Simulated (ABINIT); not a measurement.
**Quasiparticle gap of AlAs (F-43m) in ABINIT**

Wanted: ground state, empty states, screening and self-energy for AlAs (F-43m).

Program: ABINIT 10.8.3. Level of theory: PBE and many-body steps on it, plane waves. Results are calculated unless marked as measured.

**Experimental background.**

- Gap 3.018 eV: lowest direct gap at Gamma; earlier measurement quoted from literature, technique not stated; 300 K; bulk crystal (pure AlAs, literature value used as model input) (quoted in “Simultaneous Measurement of Mid-Infrared Refractive Indices in Thin-Film Heterostructures: Methodology and Results for GaAs/AlGaAs”, 2023, arxiv:2301.08293).

## (1) Starting point

The structure is cubic, space group F-43m (No. 216). Conventional cell: a = 5.661 Å, b = 5.661 Å, c = 5.661 Å, α = 90.00°, β = 90.00°, γ = 90.00°. Al has 4 As at 2.45 Å nearest. Nearest to As lie 4 Al at 2.45 Å. Farther neighbours are not listed.

Structure file:

```cif
data_structure
_symmetry_space_group_name_H-M 'P 1'
_symmetry_Int_Tables_number 1
_cell_length_a 4.0028
_cell_length_b 4.0028
_cell_length_c 4.0028
_cell_angle_alpha 60.000
_cell_angle_beta 60.000
_cell_angle_gamma 60.000
_cell_volume 45.35
loop_
_atom_site_label
_atom_site_type_symbol
_atom_site_fract_x
_atom_site_fract_y
_atom_site_fract_z
_atom_site_occupancy
Al1 Al 0.00000 0.00000 0.00000 1
As2 As 0.25000 0.25000 0.25000 1
```

The cell and positions come from the Crystallography Open Database and are kept as given unless a step says otherwise.

## (2) Ground state

This step: ABINIT 10.8.3; DFT, PBE, plane waves, norm-conserving pseudopotentials.

The ground-state density comes first.

The input, run.abi:

```
acell 3*1.0 Angstrom
rprim 
  0.000000000000 2.830400000000 2.830400000000
  2.830400000000 0.000000000000 2.830400000000
  2.830400000000 2.830400000000 -0.000000000000
ntypat 2
znucl 13 33
natom 2
typat 1 2
xred 
  0.000000000000 0.000000000000 0.000000000000
  0.250000000000 0.250000000000 0.250000000000
pp_dirpath "pseudos"
pseudos "Al.upf, As.upf"
ecut 44
ngkpt 6 6 6
nshiftk 1
shiftk 0 0 0
kptopt 1
chksymbreak 0
nband 18
occopt 1
tolvrs 1e-10
nstep 60
prtwf 0
indata_prefix "in"
outdata_prefix "out"
tmpdata_prefix "tmp"
```

Command:

```bash
$ OMP_NUM_THREADS=1 mpirun -n 4 abinit run.abi > log
```

Numbers of over 12 decimals in the logs are rounded to 6 here.

Output:

```text
.Version 10.8.3 of ABINIT. v10.8.2 released Aug 2026.

 Symmetries : space group F-4 3 m (#216); Bravais cF (face-center cubic)
================================================================================
 Values of the parameters that define the memory need of the present run
     intxc =       0    ionmov =       0      iscf =       7    lmnmax =       6
     lnmax =       6     mgfft =      48  mpssoang =       3    mqgrid =    3001
     natom =       2  nloc_mem =       1    nspden =       1   nspinor =       1
    nsppol =       1      nsym =      24    n1xccc =    2501    ntypat =       2
    occopt =       1   xclevel =       2
-    mband =          18        mffmem =           1         mkmem =           4
       mpw =        4285          nfft =      110592          nkpt =          16
================================================================================
  Rough estimation (10% accuracy) of disk space for files :
================================================================================

--------------------------------------------------------------------------------
------------- Echo of variables that govern the present computation ------------
--------------------------------------------------------------------------------
 -outvars: echo values of preprocessed input variables --------
            acell      1.8897261259E+00  1.8897261259E+00  1.8897261259E+00 Bohr

      chksymbreak           0
             ecut      4.40000000E+01 Hartree
-          fftalg         312

              ixc     -101130
              kpt      0.00000000E+00  0.00000000E+00  0.00000000E+00
                       1.66666667E-01  0.00000000E+00  0.00000000E+00
                       3.33333333E-01  0.00000000E+00  0.00000000E+00
                       5.00000000E-01  0.00000000E+00  0.00000000E+00
                       1.66666667E-01  1.66666667E-01  0.00000000E+00
                       3.33333333E-01  1.66666667E-01  0.00000000E+00
                       5.00000000E-01  1.66666667E-01  0.00000000E+00
                      -3.33333333E-01  1.66666667E-01  0.00000000E+00
                      -1.66666667E-01  1.66666667E-01  0.00000000E+00
   [... 5 further rows ...]
                      -3.33333333E-01  3.33333333E-01  1.66666667E-01
                      -3.33333333E-01  5.00000000E-01  1.66666667E-01
         kptrlatt        6    0    0      0    6    0      0    0    6
          kptrlen      4.53850618E+01
P           mkmem           4
            natom           2
            nband          18
            ngfft          48      48      48
             nkpt          16
            nstep          60
             nsym          24
           ntypat           2
              occ      2.000000  2.000000  2.000000  2.000000  2.000000  2.000000
                       2.000000  2.000000  2.000000  2.000000  2.000000  2.000000
                       2.000000  0.000000  0.000000  0.000000  0.000000  0.000000
            prtwf           0
            rprim      0.0000000000E+00  2.8304000000E+00  2.8304000000E+00
[...]
spgroup         216

           tolvrs      1.00000000E-10

             xred      0.0000000000E+00  0.0000000000E+00  0.0000000000E+00
[...]
znucl       13.00000   33.00000

================================================================================

 chkinp: Checking input parameters for consistency.

================================================================================
== DATASET  1 ==================================================================
-   mpi_nproc: 4, omp_nthreads: 1 (-1 if OMP is not activated)

--- !DatasetInfo
iteration_state: {dtset: 1, }
dimensions: {natom: 2, nkpt: 16, mband: 18, nsppol: 1, nspinor: 1, nspden: 1, mpw: 4285, }
cutoff_energies: {ecut:  44.0, pawecutdg:  -1.0, }
electrons: {nelect:   2.60000000E+01, charge:   0.00000000E+00, occopt:   1.00000000E+00, tsmear:   1.00000000E-02, }

 Real(R)+Recip(G) space primitive vectors, cartesian coordinates (Bohr,Bohr^-1):
 R(1)=  0.0000000  5.3486808  5.3486808  G(1)= -0.0934810  0.0934810  0.0934810
 R(2)=  5.3486808  0.0000000  5.3486808  G(2)=  0.0934810 -0.0934810  0.0934810
 R(3)=  5.3486808  5.3486808  0.0000000  G(3)=  0.0934810  0.0934810 -0.0934810
 Unit cell volume ucvol=  3.0603426E+02 bohr^3
 Angles (23,13,12)=  6.00000000E+01  6.00000000E+01  6.00000000E+01 degrees

 getcut: wavevector=  0.0000  0.0000  0.0000  ngfft=  48  48  48
         ecut(hartree)=     44.000   => boxcut(ratio)=   2.12514

--- Pseudopotential description ------------------------------------------------
- Al Generated using ONCVPSP code by D. R. Hamann
- 13.00000   3.00000  171031                  znucl, zion, pspdat
12 -101130 2 -1 1876                          pspcod,pspxc,lmax,lloc,mmax
     nproj     2     2     2
  pspatm : epsatm=    4.08140545
         --- l  ekb(1:nproj) -->
[...]
pspatm: atomic psp has been read  and splines computed

- As Generated using ONCVPSP code by D. R. Hamann
- 33.00000  23.00000  171031                  znucl, zion, pspdat
12 -101130 2 -1 1358                          pspcod,pspxc,lmax,lloc,mmax
     nproj     2     2     2
  pspatm : epsatm=   24.77333152
         --- l  ekb(1:nproj) -->
[...]
2  -10.105298   -4.355719
 pspatm: atomic psp has been read  and splines computed

   7.50223161E+02                                ecore*ucvol(ha*bohr**3)
--------------------------------------------------------------------------------

_setup2: Arith. and geom. avg. npw (full set) are    4268.069    4268.053

================================================================================

--- !BeginCycle
iteration_state: {dtset: 1, }
solver: {iscf: 7, nstep: 60, nline: 4, wfoptalg: 0, }
tolerances: {tolvrs: 1.00E-10, }

     iter   Etot(hartree)      deltaE(h)  residm     vres2
 ETOT  1  -305.83792721501    -3.058E+02 1.781E+00 1.091E+02
 ETOT  2  -307.54063345105    -1.703E+00 3.846E-02 4.777E+02
 ETOT  3  -307.58820697010    -4.757E-02 4.514E-03 1.198E+02
 ETOT  4  -307.60267746500    -1.447E-02 1.983E-03 7.179E-01
 ETOT  5  -307.60278660411    -1.091E-04 4.623E-04 1.376E-01
 ETOT  6  -307.60279977129    -1.317E-05 2.051E-04 3.428E-03
 ETOT  7  -307.60280014117    -3.699E-07 3.074E-04 2.423E-05
 ETOT  8  -307.60280014182    -6.482E-10 1.383E-04 1.331E-06
 ETOT  9  -307.60280014193    -1.093E-10 4.750E-04 1.362E-08
 ETOT 10  -307.60280014195    -1.813E-11 2.105E-04 4.006E-10
 ETOT 11  -307.60280014190     5.230E-11 5.717E-04 1.416E-11

 At SCF step   11       vres2   =  1.42E-11 < tolvrs=  1.00E-10 =>converged.

 Cartesian components of stress tensor (hartree/bohr^3)
  sigma(1 1)=  1.68596576E-04  sigma(3 2)=  0.00000000E+00
  sigma(2 2)=  1.68596576E-04  sigma(3 1)=  0.00000000E+00
  sigma(3 3)=  1.68596576E-04  sigma(2 1)=  0.00000000E+00

--- !ResultsGS
iteration_state: {dtset: 1, }
comment   : Summary of ground state results
lattice_vectors:
- [  0.0000000,   5.3486808,   5.3486808, ]
- [  5.3486808,   0.0000000,   5.3486808, ]
- [  5.3486808,   5.3486808,  -0.0000000, ]
lattice_lengths: [   7.56418,    7.56418,    7.56418, ]
lattice_angles: [ 60.000,  60.000,  60.000, ] # degrees, (23, 13, 12)
lattice_volume:   3.0603426E+02
convergence: {deltae:  5.230E-11, res2:  1.416E-11, residm:  5.717E-04, diffor: null, }
etotal    :  -3.07602800E+02
entropy   :   0.00000000E+00
fermie    :   1.62937956E-01
cartesian_stress_tensor: # hartree/bohr^3
- [  1.68596576E-04,   0.00000000E+00,   0.00000000E+00, ]
- [  0.00000000E+00,   1.68596576E-04,   0.00000000E+00, ]
- [  0.00000000E+00,   0.00000000E+00,   1.68596576E-04, ]
pressure_GPa:  -4.9603E+00
xred      :
- [  0.0000E+00,   0.0000E+00,   0.0000E+00, Al]
- [  2.5000E-01,   2.5000E-01,   2.5000E-01, As]
cartesian_forces: # hartree/bohr
- [ -3.29922841E-24,  -3.29922841E-24,   9.89768523E-24, ]
- [  3.29922841E-24,   3.29922841E-24,  -9.89768523E-24, ]
force_length_stats: {min:   1.09423027E-23, max:   1.09423027E-23, mean:   1.09423027E-23, }

 Integrated electronic density in atomic spheres:
 ------------------------------------------------
 Atom  Sphere_radius  Integrated_density
    1        2.00000          0.89324871
    2        2.00000         20.42847242
================================================================================

 ----iterations are completed or convergence reached----

 Mean square residual over all n,k,spin=   19.976E-07; max=  57.169E-05
 reduced coordinates (array xred) for    2 atoms
       0.000000000000      0.000000000000      0.000000000000
       0.250000000000      0.250000000000      0.250000000000
 rms dE/dt=  4.9912E-23; max dE/dt=  7.0586E-23; dE/dt below (all hartree)
    1       0.000000000000      0.000000000000      0.000000000000
    2       0.000000000000      0.000000000000     -0.000000000000

 cartesian coordinates (angstrom) at end:
    1      0.000000     0.000000     0.000000
    2      1.415200     1.415200     1.415200

 cartesian forces (hartree/bohr) at end:
    1     -0.000000    -0.000000     0.000000
    2      0.000000     0.000000    -0.000000
 frms,max,avg= 6.3175414E-24 9.8976852E-24   0.000E+00  0.000E+00  0.000E+00 h/b

 cartesian forces (eV/Angstrom) at end:
    1     -0.000000    -0.000000     0.000000
    2      0.000000     0.000000    -0.000000
 frms,max,avg= 3.2486104E-22 5.0895944E-22   0.000E+00  0.000E+00  0.000E+00 e/A
 length scales=  1.889726125908  1.889726125908  1.889726125908 bohr
              =  1.000000000000  1.000000000000  1.000000000000 angstroms
 prteigrs : about to open file out_EIG
 Fermi (or HOMO) energy (hartree) =   0.16294   Average Vxc (hartree)=  -0.34175
 Eigenvalues (hartree) for nkpt=  16  k points:
 kpt#   1, nband= 18, wtk=  0.00463, kpt=  0.0000  0.0000  0.0000 (reduced coord)
  -6.60227   -4.52014   -4.52014   -4.52014   -1.10161   -1.10161   -1.10161   -1.10116
  -1.10116   -0.27342    0.16294    0.16294    0.16294    0.23806    0.32071    0.32071
   0.32071    0.49221
 prteigrs : prtvol=0 or 1, do not print more k-points.

--- !EnergyTerms
iteration_state     : {dtset: 1, }
comment             : Components of total free energy in Hartree
kinetic             :  1.37119837832260E+02
hartree             :  1.42563149355410E+02
xc                  : -2.87496217684736E+01
Ewald energy        : -1.20465356001332E+02
psp_core            :  2.45143523140035E+00
local_psp           : -3.63462351889630E+02
non_local_psp       : -7.70598929015318E+01
total_energy        : -3.07602800141897E+02
total_energy_eV     : -8.37029860500645E+03
band_energy         : -5.14080203324395E+01

 Cartesian components of stress tensor (hartree/bohr^3)
  sigma(1 1)=  1.68596576E-04  sigma(3 2)=  0.00000000E+00
  sigma(2 2)=  1.68596576E-04  sigma(3 1)=  0.00000000E+00
  sigma(3 3)=  1.68596576E-04  sigma(2 1)=  0.00000000E+00

-Cartesian components of stress tensor (GPa)         [Pressure= -4.9603E+00 GPa]
- sigma(1 1)=  4.96028251E+00  sigma(3 2)=  0.00000000E+00
- sigma(2 2)=  4.96028251E+00  sigma(3 1)=  0.00000000E+00
- sigma(3 3)=  4.96028251E+00  sigma(2 1)=  0.00000000E+00

== END DATASET(S) ==============================================================
================================================================================

 -outvars: echo values of variables after computation  --------
           etotal     -3.0760280014E+02
            nband          18
             nkpt          16
          spgroup         216
 [... the other variables as echoed above ...]

 Calculation completed.
```

It took 12 s on 4 MPI ranks of Arm Neoverse V2, shared host; peak memory 0.35 GiB; 46 s of CPU time.

Numbers from this step:

| Property | Result |
| --- | --- |
| total energy | -8370.2986 eV |
| gap | 1.436 eV |
| k of the valence top | 0, 0, 0 |
| k of the conduction bottom | 0.5, 0.5, 0 |
| least direct gap | 2.044 eV |
| pressure | -4.960 GPa |

The gap is indirect, with the least direct gap 0.61 eV higher.

The cutoff was set for levels, not for stress, so the pressure can be off by some GPa.

## (3) Empty states on the mesh, 4×4×4 mesh, 122 bands

The sums over transitions need many empty states on a uniform mesh; this step solves for them.

Edit run.abi of step 2 so:

```diff
@@ -15,3 +15,3 @@
 ecut 44
-ngkpt 6 6 6
+ngkpt 4 4 4
 nshiftk 1
@@ -20,7 +20,10 @@
 chksymbreak 0
-nband 18
+irdden 1
+istwfk *1
+nband 122
+prtvol 0
+optdriver 6
+gwr_task "HDIAGO"
+paral_kgb 0
 occopt 1
-tolvrs 1e-10
-nstep 60
-prtwf 0
 indata_prefix "in"
```

Output:

```text
[banner, memory and clock lines left out]
.Version 10.8.3 of ABINIT. v10.8.2 released Aug 2026.

 Symmetries : space group F-4 3 m (#216); Bravais cF (face-center cubic)
[... echo of the input left out ...]
== DATASET  1 ==================================================================
-   mpi_nproc: 4, omp_nthreads: 1 (-1 if OMP is not activated)

--- !DatasetInfo
iteration_state: {dtset: 1, }
dimensions: {natom: 2, nkpt: 8, mband: 122, nsppol: 1, nspinor: 1, nspden: 1, mpw: 4314, }
cutoff_energies: {ecut:  44.0, pawecutdg:  -1.0, }
electrons: {nelect:   2.60000000E+01, charge:   0.00000000E+00, occopt:   1.00000000E+00, tsmear:   1.00000000E-02, }

.Using double precision arithmetic; gwpc =  8

- Reading GS density from: in_DEN

--- Pseudopotential description ------------------------------------------------
- Al Generated using ONCVPSP code by D. R. Hamann
- 13.00000   3.00000  171031                  znucl, zion, pspdat
12 -101130 2 -1 1876                          pspcod,pspxc,lmax,lloc,mmax
     nproj     2     2     2
  pspatm : epsatm=    4.08140545
         --- l  ekb(1:nproj) -->
             0    5.126667    0.728291
             1    7.287548    0.832437
             2   -2.770497   -0.637722
 pspatm: atomic psp has been read  and splines computed

- As Generated using ONCVPSP code by D. R. Hamann
- 33.00000  23.00000  171031                  znucl, zion, pspdat
12 -101130 2 -1 1358                          pspcod,pspxc,lmax,lloc,mmax
     nproj     2     2     2
  pspatm : epsatm=   24.77333152
         --- l  ekb(1:nproj) -->
             0    4.034276   -2.353825
             1   -6.723548   -2.113112
             2  -10.105298   -4.355719
 pspatm: atomic psp has been read  and splines computed

   7.50223161E+02                                ecore*ucvol(ha*bohr**3)

 Total charge density [el/Bohr^3]
)     Maximum=    7.1008E+00  at reduced coord.    0.2083    0.2708    0.3125
)     Minimum=    1.5770E-03  at reduced coord.    0.0000    0.0000    0.0000
   Integrated=    2.6000E+01

 === KS gaps after direct diagonalization ===
 Indirect band gap semiconductor
 Fundamental gap:     1.436 (eV)
   VBM:     4.434 (eV) at k: [ 0.0000E+00,  0.0000E+00,  0.0000E+00]
   CBM:     5.870 (eV) at k: [ 5.0000E-01,  5.0000E-01,  0.0000E+00]
 Direct gap:         2.044 (eV) at k: [ 0.0000E+00,  0.0000E+00,  0.0000E+00]

== END DATASET(S) ==============================================================

 -outvars: echo values of variables after computation  --------
           etotal      0.0000000000E+00
            nband         122
             nkpt           8
          spgroup         216
 [... the other variables as echoed above ...]

 Calculation completed.
```

Elapsed: 97 s, on 4 MPI ranks; peak memory 4.2 GiB.

This step gave:

- gap: 1.436 eV
- k of the valence top: 0, 0, 0
- k of the conduction bottom: 0.5, 0.5, 0
- least direct gap: 2.044 eV
- k points computed: 8
- lowest point of the top converged band, above the valence top: 87.2392 eV

On this mesh the gap is 1.436 eV.

## (4) Screening, 4×4×4 mesh, 114 bands, screening to 182.3 eV

The RPA dielectric matrix is built and inverted for each q.

This step: RPA screening on PBE, plane waves, norm-conserving pseudopotentials.

Edit run.abi of step 3 so:

```diff
@@ -20,10 +20,11 @@
 chksymbreak 0
-irdden 1
 istwfk *1
-nband 122
-prtvol 0
-optdriver 6
-gwr_task "HDIAGO"
-paral_kgb 0
 occopt 1
+irdwfk 1
+optdriver 3
+nband 114
+ecuteps 6.7
+inclvkb 0
+awtr 1
+symchi 1
 indata_prefix "in"
```

Output:

```text
.Version 10.8.3 of ABINIT. v10.8.2 released Aug 2026.

 Symmetries : space group F-4 3 m (#216); Bravais cF (face-center cubic)
[... echo of the input left out ...]
== DATASET  1 ==================================================================
-   mpi_nproc: 4, omp_nthreads: 1 (-1 if OMP is not activated)

--- !DatasetInfo
iteration_state: {dtset: 1, }
dimensions: {natom: 2, nkpt: 8, mband: 114, nsppol: 1, nspinor: 1, nspden: 1, mpw: 4314, }
cutoff_energies: {ecut:  44.0, pawecutdg:  -1.0, }
electrons: {nelect:   2.60000000E+01, charge:   0.00000000E+00, occopt:   1.00000000E+00, tsmear:   1.00000000E-02, }

 SCREENING: Calculation of the susceptibility and dielectric matrices

 Based on a program developped by R.W. Godby, V. Olevano, G. Onida, and L. Reining.
 Incorporated in ABINIT by V. Olevano, G.-M. Rignanese, and M. Torrent.
.Using double precision arithmetic ; gwpc =  8

[... cell and pseudopotentials left out ...]
--------------------------------------------------------------------------------

 ==== K-mesh for the wavefunctions ====
 Number of points in the irreducible wedge :     8
[... list of points left out ...]
 Together with 24 symmetry operations and time-reversal symmetry
 yields    64 points in the full Brillouin Zone.

 ==== Q-mesh for the screening function ====
 Number of points in the irreducible wedge :     8
[... list of points left out ...]
 Together with 24 symmetry operations and time-reversal symmetry
 yields    64 points in the full Brillouin Zone.

 setmesh: FFT mesh size selected  =    32x   32x   32
          total number of points  =        32768

 vcoul_init : cutoff-mode = AUXILIARY_FUNCTION
 q-points for optical limit:   1
     1)      0.000010    0.000020    0.000030

- screening: taking advantage of time-reversal symmetry
- Maximum band index for partially occupied states nbvw = 13
- Remaining bands to be divided among processors   nbcw = 101
- Number of bands treated by each node ~25

 Number of electrons calculated from density =   26.0000; Expected =   26.0000
 average of density, n =  0.084958
 r_s =    1.4111
 omega_plasma =   28.1162 [eV]

 calculating chi0 at frequencies [eV] :
  1    0.000000E+00    0.000000E+00
  2    0.000000E+00    2.811624E+01

--------------------------------------------------------------------------------
  q-point number  1        q = ( 0.000000, 0.000000, 0.000000) [r.l.u.]
--------------------------------------------------------------------------------
[... chi0 elements left out ...]
 For q-point:  0.000010 0.000020 0.000030
  dielectric constant =  16.5589
  dielectric constant without local fields =  18.6243

  Average fulfillment of the sum rule on Im[epsilon] for q-point    1 :     43.21  [%]
[... wings left out ...]
  q-point number  2        q = ( 0.250000, 0.000000, 0.000000) [r.l.u.]
--------------------------------------------------------------------------------
[... chi0 elements left out ...]
  Average fulfillment of the sum rule on Im[epsilon] for q-point    2 :     48.30  [%]

 [... 6 further q-points ...]
```

Run time: 31 s. Hardware: 4 MPI ranks; peak memory 1 GiB.

This step gave:

```
ε∞ with local fields, on this mesh, along the program's q direction : 16.56
the same without local fields                                       : 18.62
plasma frequency                                                    : 28.12 eV
plane waves in the screening matrix                                 : 259
```

Local fields lower ε∞ by 11 %. On a Γ-centred mesh this coarse the value itself is usually too large, while a short band sum pulls it down.

[end of part 1 of 2]

[Paths, hosts, dates, memory and timing lines, banners, echoed tables and standing remarks are left out of the program output.]

[Logs are printed without paths, hosts, clocks, repeated set-up lines and the standing remarks that a program may print on its own settings, such as how far it seeks lower states.]

[Runs of the session that timed out or met a known fault of the program may be left out.]

[Hosts, paths, dates, database ids (printed as entryN), source tags and the programs' standing remarks are cut or masked in the printed files.]

[G0W0 gaps are taken among the corrected bands and points alone; a level outside them can change the order at an edge.]

[Where the unnamed code stands beside ABINIT at settings called matched, ABINIT's density can come from a denser mesh and the files from another edition; pairs whose starting gaps differed by over 0.03 eV were left out, so agreement reads better than it is.]
